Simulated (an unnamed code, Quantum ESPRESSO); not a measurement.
# PbO2 (model structure) sheet: optical absorption

Aim: how much light one layer of PbO2 (model structure) absorbs, and at which energies. The cell was made here by substitution or stacking, whether or not such a phase is known. The cell is first relaxed with the unnamed code.

Main program and level: Quantum ESPRESSO 7.5; DFT, PBE, plane waves with norm-conserving potentials (PseudoDojo), scalar-relativistic, independent-particle optical response without local fields and without the non-local commutator.

## 1. The starting structure

The cell holds 3 atoms: 1 Pb and 2 O. Cell: a = 3.309 Å, b = 3.309 Å, c = 27.956 Å, α = 90.0°, β = 90.0°, γ = 60.0°. All Sn replaced by Pb in a single layer of SnO2. Vacuum lies along c. The height across the vacuum is the one that the program set for its solve, not the one typed.

## 2. Relaxation

The structure was built or cut out here, so it is relaxed before any spectrum is computed.

This step: DFT, PBE, plane-wave PAW, default files, scalar-relativistic, relaxation (unnamed code).

Contents of input.yaml:

```yaml
crystal:
  lattice:
    - [3.3093720308, -2.9e-09, 0.0]
    - [1.6546860179, 2.8660002478, 0.0]
    - [0.0, 0.0, 18.03074667]
  atoms:
    - { symbol: Pb, position: [0.3333333333, 0.3333333333, 0.5] }
    - { symbol: O, position: [0.0, 0.0, 0.44237743] }
    - { symbol: O, position: [0.6666666667, 0.6666666667, 0.55762257] }
  periodic: [true, true, false]
kpoints:
  mp_grid: { grid: [8, 8, 1] }
scf:
  occupations: { method: fermi_dirac, width: 0.05 }
hamiltonian:
  xc: pbe
output:
  forces: true
  stress: true
relax:
  f_tol: 0.02
  max_steps: 50
  cell: {}
```

The run is started by

```
$ dft run input.yaml --threads 4 --pin off --max-ram 8192MiB --backend cpu --events-out ev --progress --plain --runs-dir out
```

Numbers of over 12 decimals in the logs are rounded to 6 here.

What it wrote:

```text
Warning: crystal.periodic: the lattice vector that does not repeat stood 0.000° off the slab's normal, 18.031 Å along it as the deck builds it. The run solves the slab on a vector along the normal, 27.956 Å long, with every atom where it was (on the deck's vector they left 15.95 Å outside them, and the widest stretch free of ions among them is 1.04 Å). A fractional position that the run reports is one of the run's ce [...]
crystal.periodic: the lattice vector that does not repeat stood 0.000° off the slab's normal, 18.031 Å along it as the deck builds it. The run solves the slab on a vector along the normal, 27.956 Å long, with every atom where it was (on the deck's vector they left 15.95 Å outside them, and the widest stretch free of ions among them is 1.04 Å). A fractional position that the run reports is one of the run's cell, which [...]
Engine: dft, aarch64-unknown-linux-gnu
Pseudopotentials: kind: paw
Pseudopotential: Pb, paw, valence charge 14, recommended cutoff 420 eV (normal), Pb.paw
Pseudopotential: O, paw, valence charge 6, recommended cutoff 420 eV (normal), O.paw
Functional definition: PBE
  parameter kappa = 0.804
  parameter beta = 0.066725
  exchange = pbe_x(kappa = kappa, mu = beta*pi^2/3)
  correlation = pbe_c(beta = beta)
Crystal: 3 atoms, lattice volume = 265.152 Å³
Basis set: ecut = 420 eV, 5253 PW (Γ), exchange–correlation on 48×48×384 points (8 copies of the dense FFT grid, shifted against one another)
Bands: 17, of which v1, the nominal top of the filled ones, is band 13 counted from 1 (12 counted from 0)
Symmetry: 12 space group operations
Space group: P-3m1 (ITA 164), of the structure as read, at distance tolerance 6.4e-5 Å
k-points: 10 of 64
Non-local potential: Pb, projectors of the file, l = 0: 2, l = 1: 2, l = 2: 2, l = 3: 2
Non-local potential: O, projectors of the file, l = 0: 2, l = 1: 2, l = 2: 1
PAW form: soft (Blöchl's): semilocal exchange-correlation on the pseudo side does not see the compensation charge
PAW one-centre angular grid: Pb, 590 points (default); XC on 64 Gauss nodes
PAW one-centre angular grid: O, 110 points (default); XC on 64 Gauss nodes
Initial density: superposition of atomic densities (neutral atoms: chi_scale 0, normalization atom), corrected by the library's trained network
Initial wavefunctions: pseudopotential atomic-orbital guess
Functional: x = pbe(κ = 0.804, μ = 0.219515), c = pbe(β = 0.066725)
SCF iter   1: F=—  HF=-13038.299727 eV  |F-HF|=—  |Δ(HF+E_count)|=         —  Δρ=1.39e-3  dr2=4.36e-3  ethr=1.77e-3  ⟨swp⟩=13.0  Hψ=1670  notcnv=0
preconditioner: auto → none  [insulator: Δε(μ)=1.675 eV  Ē_g=16.777 eV  σ=0.050 eV  W_gap=1.00  n_scr=16 (ndim 8)  ℏωp=11.6 eV  f_vac=0.816  D(μ)=0.00/eV (n_scr^D=0)  ε∞_Penn≈1.5]
SCF iter   2: F=—  HF=-13038.300129 eV  |F-HF|=—  |Δ(HF+E_count)|=   4.02e-4  Δρ=8.38e-4  dr2=1.09e-3  ethr=1.68e-5  ⟨swp⟩=3.8  Hψ=587  notcnv=0
SCF iter   3: F=—  HF=-13038.300288 eV  |F-HF|=—  |Δ(HF+E_count)|=   1.59e-4  Δρ=3.53e-4  dr2=1.85e-4  ethr=4.20e-6  ⟨swp⟩=4.0  Hψ=416  notcnv=0
SCF iter   4: F=—  HF=-13038.300458 eV  |F-HF|=—  |Δ(HF+E_count)|=   1.70e-4  Δρ=1.52e-4  dr2=3.91e-5  ethr=7.13e-7  ⟨swp⟩=3.0  Hψ=365  notcnv=0
SCF iter   5: F=—  HF=-13038.300499 eV  |F-HF|=—  |Δ(HF+E_count)|=   4.16e-5  Δρ=3.81e-5  dr2=2.74e-6  ethr=1.50e-7  ⟨swp⟩=3.3  Hψ=373  notcnv=0
SCF iter   6: F=-13038.300509 eV  HF=-13038.300508 eV  |F-HF|=2.69e-7  |Δ(HF+E_count)|=   9.25e-6  Δρ=3.50e-6  dr2=3.53e-8  ethr=3.85e-10  ⟨swp⟩=7.4  Hψ=1266  notcnv=0
SCF 1 converged in 6 iterations: F = -13038.300509 eV  dr2 = 3.53e-8
  greatest PAW one-centre occupation: 0.988 electrons in one spin orbital (limit 2), on the Pb atom at site 0 (counted from 0), in its partial waves of l = 2
relax step   1: F+E_penalty+E_count = -13038.30050862 eV  Δ(F+E_penalty+E_count) = +0.000e0 eV  max|allowed force component| = 8.318e-1 eV/Å  Δτ_max = 0.0000 Å  P = +6.692 N/m  Ω = 265.152 Å³  fix = [c, alpha, beta]  reactions: c +0.000 N/m  (6 SCF iters, dr2 threshold 1.00e-7 eV, accepted)
Crystal: 3 atoms, lattice volume = 279.366 Å³
Basis set: ecut = 420 eV, 5469 PW (Γ), exchange–correlation on 48×48×384 points (8 copies of the dense FFT grid, shifted against one another)
Initial density: handed on by an earlier stage of this run
Initial wavefunctions: those handed on with the density
iter 1 solved again at ethr=3.38e-4 eV; its pass at ethr=3.10e-3 eV (dr2=8.80e-2 eV) is discarded
SCF iter   1: F=—  HF=-13038.448158 eV  |F-HF|=—  |Δ(HF+E_count)|=         —  Δρ=6.27e-3  dr2=9.14e-2  ethr=3.38e-4  ⟨swp⟩=2.5  Hψ=1574  notcnv=0
preconditioner: auto → none  [insulator: Δε(μ)=1.277 eV  Ē_g=16.232 eV  σ=0.050 eV  W_gap=1.00  n_scr=16 (ndim 8)  ℏωp=11.3 eV  f_vac=0.816  D(μ)=0.00/eV (n_scr^D=0)  ε∞_Penn≈1.5]
SCF iter   2: F=—  HF=-13038.431885 eV  |F-HF|=—  |Δ(HF+E_count)|=   1.63e-2  Δρ=3.76e-3  dr2=3.02e-2  ethr=3.38e-4  ⟨swp⟩=3.3  Hψ=384  notcnv=0
SCF iter   3: F=—  HF=-13038.423747 eV  |F-HF|=—  |Δ(HF+E_count)|=   8.14e-3  Δρ=8.38e-4  dr2=8.61e-4  ethr=1.16e-4  ⟨swp⟩=3.3  Hψ=457  notcnv=0
SCF iter   4: F=—  HF=-13038.423835 eV  |F-HF|=—  |Δ(HF+E_count)|=   8.76e-5  Δρ=2.20e-4  dr2=4.41e-5  ethr=3.31e-6  ⟨swp⟩=3.5  Hψ=396  notcnv=0
SCF iter   5: F=—  HF=-13038.423879 eV  |F-HF|=—  |Δ(HF+E_count)|=   4.46e-5  Δρ=3.52e-5  dr2=1.62e-6  ethr=1.69e-7  ⟨swp⟩=3.0  Hψ=330  notcnv=0
SCF iter   6: F=-13038.423880 eV  HF=-13038.423880 eV  |F-HF|=6.46e-8  |Δ(HF+E_count)|=   9.28e-7  Δρ=6.65e-6  dr2=4.93e-8  ethr=1.15e-9  ⟨swp⟩=8.0  Hψ=954  notcnv=0
SCF 2 converged in 6 iterations: F = -13038.423880 eV  dr2 = 4.93e-8
  greatest PAW one-centre occupation: 0.987 electrons in one spin orbital (limit 2), on the Pb atom at site 0 (counted from 0), in its partial waves of l = 2
relax step   2: F+E_penalty+E_count = -13038.42388022 eV  Δ(F+E_penalty+E_count) = -1.234e-1 eV  max|allowed force component| = 3.463e-2 eV/Å  Δτ_max = 0.0271 Å  P = +0.504 N/m  Ω = 279.366 Å³  energy of the carried Pulay correction = -7.472e-3 eV  fix = [c, alpha, beta]  reactions: c +0.000 N/m  (6 SCF iters, dr2 threshold 3.00e-7 eV, accepted)
Crystal: 3 atoms, lattice volume = 281.207 Å³
Basis set: ecut = 420 eV, 5493 PW (Γ), exchange–correlation on 48×48×384 points (8 copies of the dense FFT grid, shifted against one another)
iter 1 solved again at ethr=2.10e-6 eV; its pass at ethr=3.10e-3 eV (dr2=5.46e-4 eV) is discarded
SCF iter   1: F=—  HF=-13038.423947 eV  |F-HF|=—  |Δ(HF+E_count)|=         —  Δρ=4.32e-4  dr2=5.59e-4  ethr=2.10e-6  ⟨swp⟩=4.0  Hψ=1447  notcnv=0
preconditioner: auto → none  [insulator: Δε(μ)=1.298 eV  Ē_g=16.264 eV  σ=0.050 eV  W_gap=1.00  n_scr=16 (ndim 8)  ℏωp=11.3 eV  f_vac=0.815  D(μ)=0.00/eV (n_scr^D=0)  ε∞_Penn≈1.5]
SCF iter   2: F=—  HF=-13038.423848 eV  |F-HF|=—  |Δ(HF+E_count)|=   9.94e-5  Δρ=3.05e-4  dr2=1.69e-4  ethr=2.10e-6  ⟨swp⟩=3.2  Hψ=333  notcnv=0
SCF iter   3: F=—  HF=-13038.423819 eV  |F-HF|=—  |Δ(HF+E_count)|=   2.90e-5  Δρ=8.72e-5  dr2=1.30e-5  ethr=6.51e-7  ⟨swp⟩=3.6  Hψ=365  notcnv=0
SCF iter   4: F=—  HF=-13038.423818 eV  |F-HF|=—  |Δ(HF+E_count)|=   5.01e-7  Δρ=2.64e-5  dr2=7.65e-7  ethr=4.99e-8  ⟨swp⟩=3.2  Hψ=357  notcnv=0
SCF iter   5: F=-13038.423819 eV  HF=-13038.423819 eV  |F-HF|=1.06e-8  |Δ(HF+E_count)|=   3.35e-7  Δρ=2.96e-6  dr2=1.38e-8  ethr=1.15e-9  ⟨swp⟩=7.2  Hψ=860  notcnv=0
SCF 3 converged in 5 iterations: F = -13038.423819 eV  dr2 = 1.38e-8
relax step   3: F+E_penalty+E_count = -13038.42381854 eV  Δ(F+E_penalty+E_count) = +6.168e-5 eV  max|allowed force component| = 2.277e-2 eV/Å  Δτ_max = 0.0041 Å  P = +0.040 N/m  Ω = 281.207 Å³  energy of the carried Pulay correction = -8.412e-3 eV  fix = [c, alpha, beta]  reactions: c +0.000 N/m  (5 SCF iters, dr2 threshold 3.00e-7 eV, accepted)
[...]
relax step   4: F+E_penalty+E_count = -13038.42391739 eV  Δ(F+E_penalty+E_count) = -9.885e-5 eV  max|allowed force component| = 2.800e-3 eV/Å  Δτ_max = 0.0029 Å  P = -0.005 N/m  Ω = 281.117 Å³  energy of the carried Pulay correction = -8.366e-3 eV  fix = [c, alpha, beta]  reactions: c -0.000 N/m  (5 SCF iters, dr2 threshold 3.24e-8 eV, accepted)
[...]
relax step   5: F+E_penalty+E_count = -13038.43617271 eV  Δ(F+E_penalty+E_count) = -1.226e-2 eV  max|allowed force component| = 1.726e-3 eV/Å  Δτ_max = 0.0000 Å  P = +0.225 N/m  Ω = 281.117 Å³  fix = [c, alpha, beta]  reactions: c +0.000 N/m  stress off target by 2.25e-1 N/m on what of the cell is left free  SCF on the basis re-selected at this cell (its energy is not comparable with the rows above)  (7 SCF iters)
[...]
relax step   6: F+E_penalty+E_count = -13038.43595969 eV  Δ(F+E_penalty+E_count) = +2.130e-4 eV  max|allowed force component| = 3.620e-4 eV/Å  Δτ_max = 0.0028 Å  P = +0.023 N/m  Ω = 282.062 Å³  energy of the carried Pulay correction = -4.804e-4 eV  fix = [c, alpha, beta]  reactions: c +0.000 N/m  (5 SCF iters, dr2 threshold 8.66e-8 eV, accepted)
iter 1 solved again at ethr=5.25e-8 eV; its pass at ethr=3.10e-3 eV (dr2=1.36e-5 eV) is discarded
SCF iter   1: F=—  HF=-13038.436214 eV  |F-HF|=—  |Δ(HF+E_count)|=         —  Δρ=2.05e-5  dr2=7.71e-8  ethr=5.25e-8  ⟨swp⟩=7.3  Hψ=2530  notcnv=0
preconditioner: auto → none  [insulator: Δε(μ)=1.287 eV  Ē_g=16.233 eV  σ=0.050 eV  W_gap=1.00  n_scr=16 (ndim 8)  ℏωp=11.3 eV  f_vac=0.815  D(μ)=0.00/eV (n_scr^D=0)  ε∞_Penn≈1.5]
SCF iter   2: F=—  HF=-13038.436353 eV  |F-HF|=—  |Δ(HF+E_count)|=   1.39e-4  Δρ=9.98e-6  dr2=1.84e-8  ethr=2.96e-10  ⟨swp⟩=4.0  Hψ=446  notcnv=0
SCF iter   3: F=—  HF=-13038.436418 eV  |F-HF|=—  |Δ(HF+E_count)|=   6.59e-5  Δρ=2.81e-6  dr2=1.29e-8  ethr=7.06e-11  ⟨swp⟩=4.2  Hψ=447  notcnv=0
SCF iter   4: F=—  HF=-13038.436423 eV  |F-HF|=—  |Δ(HF+E_count)|=   4.86e-6  Δρ=6.56e-7  dr2=2.36e-10  ethr=4.98e-11  ⟨swp⟩=3.8  Hψ=368  notcnv=0
SCF iter   5: F=-13038.436425 eV  HF=-13038.436424 eV  |F-HF|=1.50e-7  |Δ(HF+E_count)|=   1.15e-6  Δρ=1.25e-7  dr2=8.76e-12  ethr=1.00e-12  ⟨swp⟩=8.9  Hψ=1450  notcnv=0
SCF 7 converged in 5 iterations: F = -13038.436425 eV  dr2 = 8.76e-12
relax step   7: F+E_penalty+E_count = -13038.43642457 eV  Δ(F+E_penalty+E_count) = -4.649e-4 eV  max|allowed force component| = 3.905e-4 eV/Å  Δτ_max = 0.0000 Å  P = +0.027 N/m  Ω = 282.062 Å³  fix = [c, alpha, beta]  reactions: c +0.000 N/m  stress off target by 2.67e-2 N/m on what of the cell is left free  SCF on the basis re-selected at this cell (its energy is not comparable with the rows above)  (5 SCF iters)
basis re-selected at this cell: Δ(F+E_penalty+E_count) = -4.649e-4 eV, ΔP = +0.003 N/m vs the last step (what re-selecting the basis moved, of the pressure what is left beyond the Pulay correction that the steps carried, after the strain that the cell walked since its last selection, with what the two solves' SCF thresholds leave and, on support functions, any second-order correction that the steps lacked; it is no m [...]
SCF converged after 5 iterations
Free energy (F): -13038.436425 eV
Harris-Foulkes:  -13038.436424 eV  (|F-HF|=1.50e-7)
Internal energy: -13038.436424 eV  (E = F + TS)
E sigma→0 (E₀):  -13038.436424 eV
Entropy (-TS):   -0.000001 eV (-0.000 meV/atom)
Fermi energy:    -7.365863 eV
--- Per-component energies (eV) ---
  E_band       = -449.364602
  E_kinetic    = 637.328794
  E_local      = -37910.530399  (includes V_loc(G=0)·N_el)
  E_nonlocal   = 451.105859
  E_hartree    = 18554.752070
  E_xc         = -363.148171
  E_vxc        = -314.665939  (∫ρ·V_xc dr)
  E_paw        = -10731.708143  (= ΣΔE_a)
  E_vpaw       = -422.111612  (= ΣTr[D̂ρ^β])
  E_aug_tail   = 0.004720  (compensation charges beyond the density's cutoff)
  E_ewald      = 16323.758846
  E_smearing   = -0.000001  (= −TS)
  E_closure    = -0.000000  (closes the sum)
  Σ components = -13038.436425   (vs F -13038.436425, Δ=0.00e0)
--- Forces (eV/Å), atoms counted from 1 ---
  atom   1  Pb    -0.00000000     0.00000000     0.00000000
  atom   2  O     -0.00000000    -0.00000000     0.00039051
  atom   3  O      0.00000000     0.00000000    -0.00039051
  max |Σ_I F_I| component: 6.94e-18 eV/Å
--- 2D stress c σ (N/m, compression-positive) ---
        0.026655      -0.000000       0.000000
        0.000000       0.026655      -0.000000
        0.000000      -0.000000       0.000000
  P = ½ c Tr σ = 0.0267 N/m
--- Relaxed structure (5 steps of the walk, 5 accepted, 2 SCFs on fresh bases) ---
  F+E_penalty+E_count = -13038.43642457 eV   max|allowed force component| = 3.905e-4 eV/Å   (the final SCF, on the basis selected at the relaxed cell)
  cell:  # Å, volume = 282.0621 Å³
    - [3.413267, -2.9842105416630238e-9, 0]
    - [1.706633, 2.955976, 0]
    - [0, 0, 27.955912]
  atoms:
    - { symbol: Pb, position: [0.333333, 0.333333, 0.322485] }
    - { symbol: O, position: [4.444666810229484e-19, 0, 0.284500] }
    - { symbol: O, position: [0.666667, 0.666667, 0.360471] }
```

Elapsed: 5.8 s, on 4 threads of Arm Neoverse V1, shared host; peak memory 0.52 GiB.

With the open boundary the program solves in a cell lengthened to 28.0 Å along the normal; volumes below are of that cell.

The steps of the relaxation:

| step | energy less that of the first step (eV) | largest force component (eV/Å) | volume (Å³) |
| --- | --- | --- | --- |
| 1 | 0.0000 | 0.8318 | 265.15 |
| 2 | -0.1234 | 0.0346 | 279.37 |
| 3 | -0.1233 | 0.0228 | 281.21 |
| 4 | -0.1234 | 0.0028 | 281.12 |
| 5* | -0.1357 | 0.0017 | 281.12 |
| 6 | -0.1355 | 0.0004 | 282.06 |
| 7* | -0.1359 | 0.0004 | 282.06 |

Relaxation steps marked * repeat the geometry before them on a plane-wave basis chosen anew for their cell, so energy and pressure can jump there.

The run keeps the 12 symmetry operations that it works with, so distortions that break them were not tested.

| cell as run | before | after | change |
| --- | --- | --- | --- |
| a (Å) | 3.309 | 3.413 | +3.1 % |
| b (Å) | 3.309 | 3.413 | +3.1 % |

The atoms that moved most (Å, along periodic axes as changes of fractional coordinates times the final cell, across vacuum about the mean position):

| atom | dx | dy | dz | length |
| --- | --- | --- | --- | --- |
| O3 | 0.000 | 0.000 | 0.023 | 0.023 |
| O2 | 0.000 | 0.000 | -0.023 | 0.023 |

The relaxed structure:

```xyz
3
Lattice="3.4133 0.0000 0.0000 1.7066 2.9560 0.0000 0.0000 0.0000 27.9559" Properties=species:S:1:pos:R:3
Pb    1.7066    0.9853    9.0154
O     0.0000    0.0000    7.9534
O     3.4133    1.9707   10.0773
```

The relaxation ends with a largest force component of 3.9e-4 eV/Å.

(Part 1 of 4 ends here.)

[Machine, clock, banner and «Message from routine» lines are left out of the logs.]

[Logs are printed without paths, hosts, clocks, repeated set-up lines and the standing remarks that a program may print on its own settings, such as how far it seeks lower states.]

[Hosts, paths, dates, database ids (printed as entryN), source tags and the programs' standing remarks are cut or masked in the printed files.]
